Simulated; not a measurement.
# Optical constants and absorbed share of an 80 nm film of hypothetical cubic Li₃SCl above its computed direct edge

## What is wanted

A transmission measurement of an absorption edge needs a film thick enough to absorb visibly and thin enough to let light through. This memo estimates how an 80 nm film of Li₃SCl on a transparent substrate would divide ultraviolet light at normal incidence, and which coating would suppress the front reflection. The compound is hypothetical: it is the cubic Pm-3m structure of Li₃BrO with Br replaced by Cl and O by S. Starting structures of one or more of the runs came from the Crystallography Open Database.

## Model

In a cubic crystal the dielectric function is a single complex number, $\varepsilon=\varepsilon_1+i\varepsilon_2$. A plane wave travels with the index $N=n+i\kappa=\sqrt{\varepsilon}$. Squaring gives $n^2-\kappa^2=\varepsilon_1$ and $2n\kappa=\varepsilon_2$, while $n^2+\kappa^2=|\varepsilon|$. Hence

$$n=\sqrt{\frac{|\varepsilon|+\varepsilon_1}{2}},\qquad \kappa=\frac{\varepsilon_2}{2n}.$$

The field varies as $e^{2\pi iNz/\lambda}$, so the intensity decays as $e^{-\alpha z}$ with $\alpha=4\pi\kappa/\lambda$. Matching the fields at a flat face gives Fresnel's reflectivity, $R=|(N_1-N_2)/(N_1+N_2)|^2$.

Ray optics then adds intensities and ignores phases. A share $1-R_1$ enters, each pass transmits $\tau=e^{-\alpha d}$, and each round trip multiplies the intensity by $R_1R_2\tau^2$. The geometric series gives

$$A=\frac{(1-R_1)(1-\tau)(1+R_2\tau)}{1-R_1R_2\tau^2}.$$

The substrate is taken as endless, so no light returns from its far side.

| quantity | symbol | value | unit | origin |
| --- | --- | --- | --- | --- |
| origin of the cell | $\text{cell}$ | relaxed in this work (semilocal DFT) | – | structure |
| k-point mesh of the sum over transitions (the ground-state density came from a 5×5×5 mesh) | $\mathbf{k}$ | 8×8×8 | – | setting of the run |
| Gaussian broadening of the spectrum | $\sigma$ | 0.15 | eV | setting of the run |
| least direct gap | $E_g^{dir}$ | 4.165 | eV | computed [1] |
| photon energy | $E$ | 4.65 | eV | chosen condition |
| ε₁ at that energy | $\varepsilon_1$ | 6.321 | – | computed [1] |
| ε₂ at that energy | $\varepsilon_2$ | 1.569 | – | computed [1] |
| film thickness | $d$ | 80 | nm | chosen condition |
| refractive index of the substrate | $n_s$ | 1.5 | – | chosen condition |

[1] Computed: unnamed code, DFT, PBE, plane waves, norm-conserving files, scalar-relativistic, independent-particle optical response without local fields.

Constants: $hc$ = 1239.8 eV nm.

The photon energy lies 0.485 eV above the computed least direct gap.

## Optical constants and absorption depth

$$\lambda=\frac{hc}{E}=\frac{1239.8\ \text{eV nm}}{4.65\ \text{eV}}=266.6\ \text{nm}$$

$$|\varepsilon|=\sqrt{6.321^2+1.569^2}=6.513$$

$$n=\sqrt{\frac{6.513+6.321}{2}}=2.533,\qquad \kappa=\frac{1.569}{2\times2.533}=0.3097$$

$$\alpha=\frac{4\pi\times0.3097}{266.6\ \text{nm}}\times10^{7}\ \frac{\text{nm}}{\text{cm}}=1.46\times10^{5}\ \text{cm}^{-1}$$

The absorption depth $1/\alpha$ is about 68 nm, slightly less than the film thickness.

## Absorbed share by ray optics

$$\tau=\exp\left(-1.46\times10^{5}\ \text{cm}^{-1}\times80\ \text{nm}\times10^{-7}\ \frac{\text{cm}}{\text{nm}}\right)=0.311$$

$$R_1=\frac{(2.533-1)^2+0.3097^2}{(2.533+1)^2+0.3097^2}=\frac{2.446}{12.58}=0.194$$

$$R_2=\frac{(2.533-1.5)^2+0.3097^2}{(2.533+1.5)^2+0.3097^2}=\frac{1.163}{16.36}=0.0711$$

A single pass absorbs

$$A_1=(1-0.194)(1-0.311)=0.555,$$

and all passes together absorb

$$A=\frac{(1-0.194)(1-0.311)(1+0.0711\times0.311)}{1-0.194\times0.0711\times0.311^2}=\frac{0.5676}{0.9987}=0.568.$$

## Coating for the front face

A lossless layer of index $n_c$ reflects at both its faces. For small $\kappa$ the two amplitudes are equal when $n_c^2=n$, and a quarter-wave thickness makes them oppose each other:

$$n_c=\sqrt{2.533}=1.59,\qquad d_c=\frac{266.6\ \text{nm}}{4\times1.59}=41.9\ \text{nm}.$$

This design treats the film as infinitely deep. In the real film, absorption and light returning from the back face leave a reflectance of the order of 0.01. Removing that remainder requires adjusting the coating within the coherent sum for the whole stack.

## Interference

The optical thickness in half wavelengths is

$$\frac{2nd}{\lambda}=\frac{2\times2.533\times80}{266.6}=1.52.$$

This is almost exactly three quarter wavelengths, where the reflections from the two faces add. The film is smooth and optically thinner than one wavelength, so amplitudes must be summed, even under broadband light. With $p=e^{4\pi iNd/\lambda}$, Airy's formula reads

$$r=\frac{r_1+r_2p}{1+r_1r_2p},\qquad R=|r|^2,\qquad T=\frac{n_s|t_1t_2|^2|p|}{|1+r_1r_2p|^2},$$

where $r_1=(1-N)/(1+N)$, $r_2=(N-n_s)/(N+n_s)$, $t_1=1+r_1$ and $t_2=1+r_2$.

amplitudes for the coherent sum: r = (r₁ + r₂p)/(1 + r₁r₂p), with R = ∣r∣², T = n_s∣t₁t₂∣²∣p∣/∣1 + r₁r₂p∣², t₁ = 1 + r₁, t₂ = 1 + r₂ (from n, κ, d and λ above):

| quantity | real part | imaginary part |
| --- | --- | --- |
| r₁ = (1 − N)/(1 + N) | −0.438 | −0.0492 |
| r₂ = (N − n_s)/(N + n_s) | 0.260 | 0.0568 |
| p = exp(4πiNd/λ) | −0.309 | −0.0393 |
| R and T of the film | 0.255 | 0.221 |

In the last row the two entries are $R$ and $T$, in that order. The absorbed share is $1-R-T$, which is 0.523 before the rounding of $R$ and $T$.

| quantity | model | reference value | unit | model less reference |
| --- | --- | --- | --- | --- |
| absorbed share, all passes | 0.568 | 0.523 (a) | – | +0.045 (+8.6 %) |
| absorbed share, single pass | 0.555 | 0.523 (a) | – | +0.032 (+6.1 %) |
| front-face reflectivity, against the reflectance of the whole film | 0.194 | 0.255 (a) | – | −0.0610 (−24 %) |

(a) Exact coherent solution for the same film (Airy's formula with the complex index).

Ray optics overstates the absorbed share by 0.045, or 8.6 %. The cause is the reflectance: the whole film reflects 0.255, against 0.194 for its front face alone. Back-face light added as intensity would supply less than 0.01 of that difference, so nearly all of it is interference. The single-pass estimate lies closer only because leaving out the back reflection happens to offset part of the error.

The sign belongs to this thickness. A film about 26 nm thinner or thicker would be near a whole number of half wavelengths, where the reflections tend to cancel and ray optics would understate the absorption.

## Answer and its doubt

For the computed optical constants, the film absorbs 0.523 of the light, and the coherent result is the one to use. Both sums share the same constants, so their agreement says nothing about whether those constants are right.

The larger doubt is the position of the edge. Semilocal gaps of ionic insulators are commonly too small by 1 eV or more, which exceeds the 0.485 eV margin used here. The real crystal would therefore probably be nearly transparent at 266.6 nm. The results are better read as describing light about half an electronvolt above the edge, wherever that edge lies.

Even this reading has a limit. If edge and photon both moved up by 1 eV at unchanged $n$, the optical thickness would grow by about a fifth. That would carry the film most of the way to two half wavelengths and reverse the sign of the interference correction.

A better number needs a quasiparticle band structure, a spectrum that includes excitons, and a denser $\mathbf{k}$ mesh. If the compound can be grown, ellipsometry on a film of known thickness would give $n$ and $\kappa$ directly.

## The limiting input

Once the photon energy is fixed relative to the edge, the limiting input is $\varepsilon_2$. Combining the relations above gives

$$\alpha=\frac{2\pi\varepsilon_2}{n\lambda},$$

so at nearly fixed $n$ the absorption coefficient is proportional to $\varepsilon_2$ and the absorption depth to its inverse. Excitons, which are left out, could change $\varepsilon_2$ near the edge by a factor of two; sampling on the finite mesh and the 0.15 eV broadening add to the doubt. Halving $\varepsilon_2$ replaces $\tau$ by $\sqrt{\tau}$ and lowers the single-pass share to about 0.4; doubling it replaces $\tau$ by $\tau^2$ and raises the share to about 0.7. Either change is several times larger than the interference correction.

Measured cost of this study's runs, whether or not they are used above (PBE, Li3SCl, 5 atoms, k-mesh 5×5×5), all on 4 threads of Intel Xeon 6975P-C (Granite Rapids), shared host:

| run | cutoff | dense mesh | wall time |
| --- | --- | --- | --- |
| cell relaxation | 420 eV | – | 1.8 s |
| SCF and optical response | 1034 eV | 8×8×8 | 12 s |
